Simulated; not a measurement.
**GaCuSe2 (I-42d): G0W0 under other settings**

A base run on GaCuSe2 (I-42d), then changed inputs.

Program: an electronic-structure code. Level of theory: G0W0 on PBE, plane waves, PAW; PAW set soft_1. Results are calculated unless marked as measured.

In doubt: one-shot GW on d or f shells is unsure, so the values of those runs are not to be relied on.

## 1. Set-up

Symmetry: I-42d, No. 122, tetragonal system. Conventional cell: a = 5.619 Å, b = 5.619 Å, c = 11.026 Å, α = 90.00°, β = 90.00°, γ = 90.00°. Nearest to Ga lie 4 Se at 2.42 Å. Nearest to Cu lie 4 Se at 2.42 Å. Nearest to Se lie 2 Ga at 2.42 Å and 2 Cu at 2.42 Å. Farther neighbours and most contacts between anions are not listed.

The cell and positions come from the Crystallography Open Database and are kept as given unless a step says otherwise.

## 2. The base run: 4×4×4 mesh, 395 empty bands, screening to 100 eV, PAW set soft_1 files

Now the one-shot GW correction: screening in the RPA, then the self-energy of the levels asked for. This step takes PAW set soft_1 files.

The input, input.yaml:

```yaml
crystal:
  lattice:
    - [-2.80955, 2.80955, 5.513]
    - [2.80955, -2.80955, 5.513]
    - [2.80955, 2.80955, -5.513]
  atoms:
    - { symbol: Ga, position: [0.5, 0.5, 0.0] }
    - { symbol: Ga, position: [0.25, 0.75, 0.5] }
    - { symbol: Cu, position: [0.0, 0.0, 0.0] }
    - { symbol: Cu, position: [0.75, 0.25, 0.5] }
    - { symbol: Se, position: [0.375, 0.37562, 0.50062] }
    - { symbol: Se, position: [0.62438, 0.125, 0.99938] }
    - { symbol: Se, position: [0.875, 0.87438, 0.49938] }
    - { symbol: Se, position: [0.12562, 0.625, 0.00062] }
kpoints:
  mp_grid: { grid: [4, 4, 4] }
hamiltonian:
  xc: pbe
  pseudopotentials: { kind: paw, paw: { folder: soft_1 } }
scf:
  occupations: { method: fixed }
gw:
  n_empty_bands: 395
  ecut_chi: 100
  qp_bands: [v2, c2]
  qp_kpoints: band_edges
  screening: { model: contour_deformation }
```

Started as:

```bash
dft run input.yaml --threads 2 --pin off --max-ram 92160MiB --backend cuda --events-out ev --progress --plain --runs-dir out --devices 1 --max-vram 13GiB
```

Numbers of over 12 decimals in the logs are rounded to 6 here.

The log of the run:

```text
GPUs: using 1 of 1 available (devices: 1).
Engine: dft, x86_64-unknown-linux-gnu
Pseudopotentials: kind: paw
Pseudopotential: Ga, paw, valence charge 13, recommended cutoff 420 eV (normal), soft_1/Ga.paw
Pseudopotential: Cu, paw, valence charge 19, recommended cutoff 420 eV (normal), soft_1/Cu.paw
Pseudopotential: Se, paw, valence charge 16, recommended cutoff 420 eV (normal), soft_1/Se.paw
Functional definition: PBE
  parameter kappa = 0.804
  parameter beta = 0.066725
  exchange = pbe_x(kappa = kappa, mu = beta*pi^2/3)
  correlation = pbe_c(beta = beta)
device memory: the entry about to start is reckoned to put 3.1 GiB on a device that reports 53.8 GiB free (of which the cap on the GPU budget leaves the run 13.0 GiB)
GPU FFT provider: cuFFT
GPU libraries: cuBLAS 13.8.2, cuFFT 12.4.0, cuSOLVER 12.3.4
Crystal: 8 atoms, lattice volume = 174.069 Å³
Basis set: ecut = 420 eV, 3451 PW (Γ)
Bands: 77, of which v1, the nominal top of the filled ones, is band 64 counted from 1 (63 counted from 0)
Symmetry: 8 space group operations
Space group: I-42d (ITA 122), of the structure as read, at distance tolerance 5.6e-5 Å
k-points: 13 of 64 (time reversal used)
Non-local potential: Ga, projectors of the file, l = 0: 2, l = 1: 2, l = 2: 3, l = 3: 1
Non-local potential: Cu, projectors of the file, l = 0: 3, l = 1: 2, l = 2: 3, l = 3: 1
Non-local potential: Se, projectors of the file, l = 0: 2, l = 1: 2, l = 2: 3, l = 3: 1
PAW form: soft (Blöchl's): semilocal exchange-correlation on the pseudo side does not see the compensation charge
PAW one-centre angular grid: Ga, 590 points (default); XC on 64 Gauss nodes
PAW one-centre angular grid: Cu, 590 points (default); XC on 64 Gauss nodes
PAW one-centre angular grid: Se, 590 points (default); XC on 64 Gauss nodes
Initial density: superposition of atomic densities (chi_scale 0.1, normalization cell, long waves kept (reshape's long-wave potential 0.00 eV rms))
Initial wavefunctions: pseudopotential atomic-orbital guess
GPU buffer pool allocated for 110592 grid points (all kernels)
GPU transforms: local potential and band sums: pruned to the plane-wave sphere, on 45×45×45
Functional: x = pbe(κ = 0.804, μ = 0.219515), c = pbe(β = 0.066725)
SCF iter   1: F=—  HF=-42697.620019 eV  |F-HF|=—  |Δ(HF+E_count)|=         —  Δρ=5.71e-2  dr2=4.13e0  ethr=3.10e-3  ⟨swp⟩=4.5  Hψ=2816  notcnv=0  defer=131
preconditioner: auto → Resta (q_TF=auto, 2.592 Å⁻¹)  ε∞=4.4  [insulator: Δε(μ)=0.558 eV  Ē_g=12.923 eV  n_scr=60 (ndim 8)  ℏωp=23.9 eV  f_vac=0.054  ε∞_Penn≈4.4]
SCF iter   2: F=—  HF=-42696.890323 eV  |F-HF|=—  |Δ(HF+E_count)|=   7.30e-1  Δρ=4.55e-2  dr2=1.93e0  ethr=3.10e-3  ⟨swp⟩=2.5  Hψ=1710  notcnv=0  defer=102
[...]
E_xc         = -603.508695
  E_vxc        = -649.684831  (∫ρ·V_xc dr)
  E_paw        = -16145.337737  (= ΣΔE_a)
  E_vpaw       = -3070.296283  (= ΣTr[D̂ρ^β])
  E_aug_tail   = 0.000064  (compensation charges beyond the density's cutoff)
  E_ewald      = -14336.105182
  E_smearing   = -0.000000  (= −TS)
  E_closure    = -0.000000  (closes the sum)
  Σ components = -42696.497043   (vs F -42696.497043, Δ=0.00e0)
--- Band table (eV; the first three rows and the last of 13) ---
  k-point 0: bands = [... 60 lower, 7.0124, 8.4122, 8.4122, 8.5406, 8.7722, 10.4455, 10.8138, 12.5284, ... 9 higher]
  k-point 1: bands = [... 60 lower, 7.2481, 7.3059, 7.9141, 8.2571, 10.2364, 10.7663, 11.7446, 12.1273, ... 9 higher]
  k-point 2: bands = [... 60 lower, 7.7229, 7.7229, 8.0399, 8.0399, 9.7272, 9.7272, 11.8613, 11.8613, ... 9 higher]
  k-point 12: bands = [... 60 lower, 7.3137, 7.3137, 7.6311, 7.6311, 10.4165, 10.4165, 10.5009, 10.5009, ... 9 higher]
--- G₀W₀: contour deformation, 9 samples at zero and on the imaginary axis and 2 off it, 64 q-points, 395 empty bands' worth ---
  eigenvalues of the whole cell's RPA ε∞ on this k-mesh (on a slab, of 1 + 4πα/V) = 45.6866, 45.6866, 136.0800; static W/v taken at q = 0 is 0.015307
  bands read: the sum over 459 bands ends inside a degenerate multiplet in 4 slots, whose members it reads at an even weight; the widest, k=2: bands 459 to 460 (counted from 1) at 1/2 each
  gw.qp_kpoints: band_edges: 8 of 13 stored k-points solved, in 1 pass; an edge of the gap read off the rows below is read off those points alone
    valence top: of the k-points left out ik 8 came nearest to being solved in a further pass, in band 64 (counted from 1, as in the quasiparticle table): it holds the edge there only if its correction is more favourable than any solved in that band by at least 0.520 eV; those differ by 0.032 eV
    conduction bottom: of the k-points left out ik 7 came nearest to being solved in a further pass, in band 66 (counted from 1, as in the quasiparticle table): it holds the edge there only if its correction is more favourable than any solved in that band by at least 1.112 eV; those differ by 0.278 eV
    ik  band        ε_KS         Σx   Σc(E_QP)       V_xc       Z   E_QP_lin       E_QP  E_QP is
     0    63      8.4122   -31.2546     4.5445   -26.4129  0.6676     8.1008     8.1150  root
     0    64      8.5406   -31.6903     4.6451   -26.7508  0.6667     8.2323     8.2461  root
     0    65      8.7722   -11.1930    -3.4300   -14.8921  0.7271     9.0523     9.0413  root
     0    66     10.4455    -9.6136    -3.3067   -12.9033  0.7259    10.4286    10.4285  root
     1    63      7.9141   -33.9367     5.7697   -27.8557  0.6431     7.5862     7.6028  root
     1    64      8.2571   -31.5614     4.8009   -26.4489  0.6629     7.9293     7.9455  root
     1    65     10.2364   -12.5252    -3.4395   -16.2324  0.7114    10.5152    10.5041  root
     1    66     10.7663   -11.7510    -3.4888   -15.4295  0.7128    10.9612    10.9560  root
[...]
12    63      7.6311   -35.1890     6.2421   -28.6278  0.6346     7.2942     7.3119  root
    12    64      7.6311   -35.1890     6.2421   -28.6278  0.6346     7.2942     7.3119  root
    12    65     10.4165   -13.6609    -3.0825   -16.9469  0.7096    10.6260    10.6200  root
    12    66     10.4165   -13.6609    -3.0825   -16.9469  0.7096    10.6260    10.6200  root
[key lines of the parts left out:]
SCF converged after 11 iterations
Free energy (F): -42696.497043 eV
Fermi energy:    8.540614 eV
```

Elapsed: 51 s, on 1 × NVIDIA H100 80GB HBM3 (shared by 6 runs) with 2 threads of AMD EPYC 7R13 (Zen 3), shared host; peak memory 2 GiB; 74 s of CPU time.

This step gave:

```yaml
bands_summed: 459
rpa_eps_infinity_on_this_mesh_eigenvalues: 45.69, 45.69, 136.1
plane_waves_in_the_screening_matrix: 405
q_points_in_the_mesh: 64
g0w0_gap_on_the_mesh: 0.7952 eV
k_of_the_valence_top: 0, 0, 0
k_of_the_conduction_bottom: 0, 0, 0
starting_gap_on_the_mesh: 0.2316 eV
z_at_the_valence_top: 0.6667
z_at_the_conduction_bottom: 0.7271
least_direct_g0w0_gap_on_the_computed_points: 0.7952 eV
```

The gap on the mesh goes from 0.23 eV to 0.80 eV, a correction of +0.56 eV. Between the two edge states, bare exchange in place of the xc potential would open the gap by 8.64 eV, and correlation takes back 8.08 eV.

## 3. Variant: potentials

Other atomic data (norm-conserving) test the pseudisation: the cutoff goes from 420 to 1251.72 eV, with the same valence electrons.

This step: G0W0 on PBE, plane waves, norm-conserving pseudopotentials.

input.yaml, as its differences from that of step 2:

```diff
@@ -18,3 +18,3 @@
   xc: pbe
-  pseudopotentials: { kind: paw, paw: { folder: soft_1 } }
+  pseudopotentials: { kind: nc }
 scf:
```

The log of the run:

```text
GPUs: using 1 of 1 available (devices: 1).
[...]
GPU FFT provider: cuFFT
GPU libraries: cuBLAS 13.8.2, cuFFT 12.4.0, cuSOLVER 12.3.4
Crystal: 8 atoms, lattice volume = 174.069 Å³
Basis set: ecut = 1251.723767 eV, 17507 PW (Γ)
Bands: 77, of which v1, the nominal top of the filled ones, is band 64 counted from 1 (63 counted from 0)
[... 1 set-up line as in the run before ...]
[...]
k-points: 13 of 64 (time reversal used)
[...]
GPU buffer pool allocated for 512000 grid points (all kernels)
[...]
SCF iter   1: F=—  HF=-27690.441635 eV  |F-HF|=—  |Δ(HF+E_count)|=         —  Δρ=5.84e-2  dr2=4.96e0  ethr=3.10e-3  ⟨swp⟩=5.0  Hψ=3176  notcnv=0  defer=139
[...]
SCF iter   8: F=-27688.893404 eV  HF=-27688.893404 eV  |F-HF|=1.55e-7  |Δ(HF+E_count)|=   3.87e-6  Δρ=7.86e-6  dr2=8.37e-8  ethr=7.81e-11  ⟨swp⟩=11.5  Hψ=5326  notcnv=0
SCF 1 converged in 8 iterations: F = -27688.893404 eV  dr2 = 8.37e-8
[...]
0    63      9.3394   -31.2140     4.5400   -26.3782  0.6677     9.0297     9.0437  root
     0    64      9.4656   -31.6352     4.6387   -26.7027  0.6668     9.1582     9.1719  root
     0    65      9.6979   -11.2025    -3.4246   -14.9107  0.7273     9.9941     9.9815  root
     0    66     11.3751    -9.5780    -3.3143   -12.8779  0.7261    11.3606    11.3606  root
     1    63      8.8400   -33.8732     5.7569   -27.8011  0.6431     8.5079     8.5249  root
     1    64      9.1848   -31.5169     4.7945   -26.4111  0.6629     8.8574     8.8735  root
     1    65     11.1605   -12.5419    -3.4294   -16.2573  0.7115    11.4596    11.4465  root
     1    66     11.6921   -11.7462    -3.4910   -15.4418  0.7128    11.9029    11.8966  root
[...]
12    63      8.5592   -35.1211     6.2269   -28.5704  0.6346     8.2171     8.2354  root
    12    64      8.5592   -35.1211     6.2269   -28.5704  0.6346     8.2171     8.2354  root
    12    65     11.3411   -13.6553    -3.0834   -16.9588  0.7096    11.5688    11.5612  root
    12    66     11.3411   -13.6553    -3.0834   -16.9588  0.7096    11.5688    11.5612  root
[key lines of the parts left out:]
SCF converged after 8 iterations
Free energy (F): -27688.893404 eV
Fermi energy:    9.465600 eV
```

Elapsed: 1.7 min, on 1 × NVIDIA H100 80GB HBM3 (shared by 6 runs) with 2 threads; peak memory 3.7 GiB.

The G0W0 gap on the mesh is 0.810 eV.

Against the base:

```
setting            base          variant
  files  PAW set soft_1  norm-conserving
```

```
                                    quantity  variant   base
                    starting gap on the mesh    0.232  0.232
                        G0W0 gap on the mesh    0.810  0.795
least direct G0W0 gap on the computed points    0.810  0.795
                        Z at the valence top    0.667  0.667
                  Z at the conduction bottom    0.727  0.727
```

## 4. Variant: potentials

This step: G0W0 on PBE, plane waves, PAW.

input.yaml, as its differences from that of step 3:

```diff
@@ -18,3 +18,3 @@
   xc: pbe
-  pseudopotentials: { kind: nc }
+  pseudopotentials: { kind: paw, source: dft }
 scf:
```

The log of the run:

```text
GPUs: using 1 of 1 available (devices: 1).
[...]
GPU FFT provider: cuFFT
GPU libraries: cuBLAS 13.8.2, cuFFT 12.4.0, cuSOLVER 12.3.4
Crystal: 8 atoms, lattice volume = 174.069 Å³
Basis set: ecut = 1020 eV, 12873 PW (Γ)
Bands: 87, of which v1, the nominal top of the filled ones, is band 72 counted from 1 (71 counted from 0)
[... 1 set-up line as in the run before ...]
[...]
k-points: 13 of 64 (time reversal used)
[...]
GPU buffer pool allocated for 512000 grid points (all kernels)
[...]
SCF iter   1: F=—  HF=-51960.907301 eV  |F-HF|=—  |Δ(HF+E_count)|=         —  Δρ=8.20e-2  dr2=7.45e0  ethr=3.10e-3  ⟨swp⟩=5.0  Hψ=3435  notcnv=0  defer=164
[...]
SCF iter  10: F=-51958.511862 eV  HF=-51958.511862 eV  |F-HF|=7.02e-8  |Δ(HF+E_count)|=   9.69e-7  Δρ=4.19e-6  dr2=2.20e-8  ethr=6.94e-11  ⟨swp⟩=10.8  Hψ=5942  notcnv=0
SCF 1 converged in 10 iterations: F = -51958.511862 eV  dr2 = 2.20e-8
[...]
0    71      9.5634   -31.2512     4.5425   -26.4058  0.6678     9.2455     9.2604  root
     0    72      9.6919   -31.6840     4.6421   -26.7410  0.6669     9.3764     9.3910  root
     0    73      9.9265   -11.1801    -3.4312   -14.8794  0.7273    10.2055    10.1946  root
     0    74     11.5970    -9.6097    -3.3073   -12.8997  0.7260    11.5798    11.5797  root
     1    71      9.0654   -33.9279     5.7658   -27.8444  0.6433     8.7304     8.7477  root
     1    72      9.4084   -31.5573     4.7985   -26.4413  0.6631     9.0739     9.0909  root
     1    73     11.3903   -12.5163    -3.4416   -16.2243  0.7117    11.6676    11.6567  root
     1    74     11.9183   -11.7450    -3.4898   -15.4240  0.7131    12.1127    12.1075  root
[...]
12    71      8.7827   -35.1778     6.2376   -28.6145  0.6348     8.4384     8.4570  root
    12    72      8.7827   -35.1778     6.2376   -28.6145  0.6348     8.4384     8.4570  root
    12    73     11.5682   -13.6533    -3.0844   -16.9411  0.7099    11.7776    11.7716  root
    12    74     11.5682   -13.6533    -3.0844   -16.9411  0.7099    11.7776    11.7716  root
[key lines of the parts left out:]
SCF converged after 10 iterations
Free energy (F): -51958.511862 eV
Fermi energy:    9.691886 eV
```

Wall time 2.1 min (1 × NVIDIA H100 80GB HBM3 (shared by 6 runs) with 2 threads); peak memory 3.4 GiB.

The G0W0 gap on the mesh is 0.804 eV.

Against the base:

```
setting            base   variant
  files  PAW set soft_1  hard PAW
```

```
                                    quantity  variant   base
                    starting gap on the mesh    0.235  0.232
                        G0W0 gap on the mesh    0.804  0.795
least direct G0W0 gap on the computed points    0.804  0.795
                        Z at the valence top    0.667  0.667
                  Z at the conduction bottom    0.727  0.727
```

## 5. Variant: frequency model

A plasmon pole stands in for the full frequency dependence of the screening; this run shows what that costs in accuracy.

This step: G0W0 on PBE, plane waves, PAW; PAW set soft_1.

input.yaml, as its differences from that of step 4:

```diff
@@ -18,3 +18,3 @@
   xc: pbe
-  pseudopotentials: { kind: paw, source: dft }
+  pseudopotentials: { kind: paw, paw: { folder: soft_1 } }
 scf:
@@ -26,2 +26,2 @@
   qp_kpoints: band_edges
-  screening: { model: contour_deformation }
+  screening: { model: godby_needs }
```

The log of the run:

```text
GPUs: using 1 of 1 available (devices: 1).
[...]
GPU FFT provider: cuFFT
GPU libraries: cuBLAS 13.8.2, cuFFT 12.4.0, cuSOLVER 12.3.4
Crystal: 8 atoms, lattice volume = 174.069 Å³
Basis set: ecut = 420 eV, 3451 PW (Γ)
Bands: 77, of which v1, the nominal top of the filled ones, is band 64 counted from 1 (63 counted from 0)
[... 1 set-up line as in the run before ...]
[...]
k-points: 13 of 64 (time reversal used)
[...]
GPU buffer pool allocated for 110592 grid points (all kernels)
[...]
SCF iter   1: F=—  HF=-42697.620019 eV  |F-HF|=—  |Δ(HF+E_count)|=         —  Δρ=5.71e-2  dr2=4.13e0  ethr=3.10e-3  ⟨swp⟩=4.5  Hψ=2816  notcnv=0  defer=131
[...]
SCF iter  11: F=-42696.497043 eV  HF=-42696.497043 eV  |F-HF|=3.20e-9  |Δ(HF+E_count)|=   2.46e-7  Δρ=2.39e-6  dr2=7.70e-9  ethr=7.81e-11  ⟨swp⟩=9.2  Hψ=4028  notcnv=0
SCF 1 converged in 11 iterations: F = -42696.497043 eV  dr2 = 7.70e-9
[...]
0    63      8.4122   -31.2546     4.5420   -26.4129  0.7547     8.1119     8.1125  root
     0    64      8.5406   -31.6903     4.6461   -26.7508  0.7538     8.2466     8.2472  root
     0    65      8.7722   -11.1930    -3.4063   -14.8921  0.8028     9.0654     9.0650  root
     0    66     10.4455    -9.6136    -3.3583   -12.9033  0.8047    10.3769    10.3769  root
     1    63      7.9141   -33.9367     5.7345   -27.8557  0.7413     7.5665     7.5676  root
     1    64      8.2571   -31.5614     4.7880   -26.4489  0.7523     7.9318     7.9326  root
     1    65     10.2364   -12.5252    -3.3869   -16.2324  0.7942    10.5571    10.5566  root
     1    66     10.7663   -11.7510    -3.4702   -15.4295  0.7960    10.9748    10.9745  root
[...]
12    63      7.6311   -35.1890     6.1961   -28.6278  0.7360     7.2647     7.2659  root
    12    64      7.6311   -35.1890     6.1961   -28.6278  0.7360     7.2647     7.2659  root
    12    65     10.4165   -13.6609    -3.0496   -16.9469  0.7914    10.6532    10.6529  root
    12    66     10.4165   -13.6609    -3.0496   -16.9469  0.7914    10.6532    10.6529  root
[key lines of the parts left out:]
SCF converged after 11 iterations
Free energy (F): -42696.497043 eV
Fermi energy:    8.540614 eV
```

Elapsed: 70 s, on 1 × NVIDIA H100 80GB HBM3 (shared by 6 runs) with 2 threads; peak memory 2.7 GiB.

The G0W0 gap on the mesh is 0.818 eV.

Against the base:

```
        setting                 base       variant
frequency model  contour deformation  plasmon pole
```

```
                                    quantity  variant   base
                    starting gap on the mesh    0.232  0.232
                        G0W0 gap on the mesh    0.818  0.795
least direct G0W0 gap on the computed points    0.818  0.795
                        Z at the valence top    0.754  0.667
                  Z at the conduction bottom    0.803  0.727
```

## 6. What came out

```
base            : 0.80 eV, 51 s
potentials      : 0.81 eV, 1.7 min
potentials      : 0.80 eV, 2.1 min
frequency model : 0.82 eV, 70 s
```

In words: Potentials: the gap moves by +0.01 eV and the time by a factor of 2.1 (the plane-wave cutoff goes from 420 to 1251.72 eV). Potentials: the gap moves by +0.01 eV and the time by a factor of 2.5 (the plane-wave cutoff goes from 420 to 1020 eV). Frequency model: the gap moves by +0.02 eV. All runs here use a coarse mesh and modest cutoffs; they test settings and are not final values. The 4×4×4 mesh is coarse for this cell (its supercell is 27 Å along the shortest edge). The RPA ε∞ on it, from the PBE start, is 45.69 and 136.08; such meshes misread the long-range screening, most where the gap is narrow. The RPA ε∞ on this mesh reaches over 25; with a narrow direct gap a coarse mesh can overstate it, and the correction is then too small. A d shell, filled or nearly so, lies near the gap. One-shot GW converges very slowly in bands there, not always from below, and on a semilocal start the gap tends to come out low; starts rich in exact exchange can overshoot instead. The many-body steps are scalar-relativistic: spin-orbit coupling is not in them.

[Paths, hosts, dates, memory and timing lines, banners, echoed tables and standing remarks are left out of the program output.]

[Logs are printed without paths, hosts, clocks, repeated set-up lines and the standing remarks that a program may print on its own settings, such as how far it seeks lower states.]

[Runs of the session that timed out or met a known fault of the program may be left out.]

[Cells called generated may have been cut or substituted from an entry of the Crystallography Open Database or the Materials Project.]

[Hosts, paths, dates, database ids (printed as entryN), source tags and the programs' standing remarks are cut or masked in the printed files.]
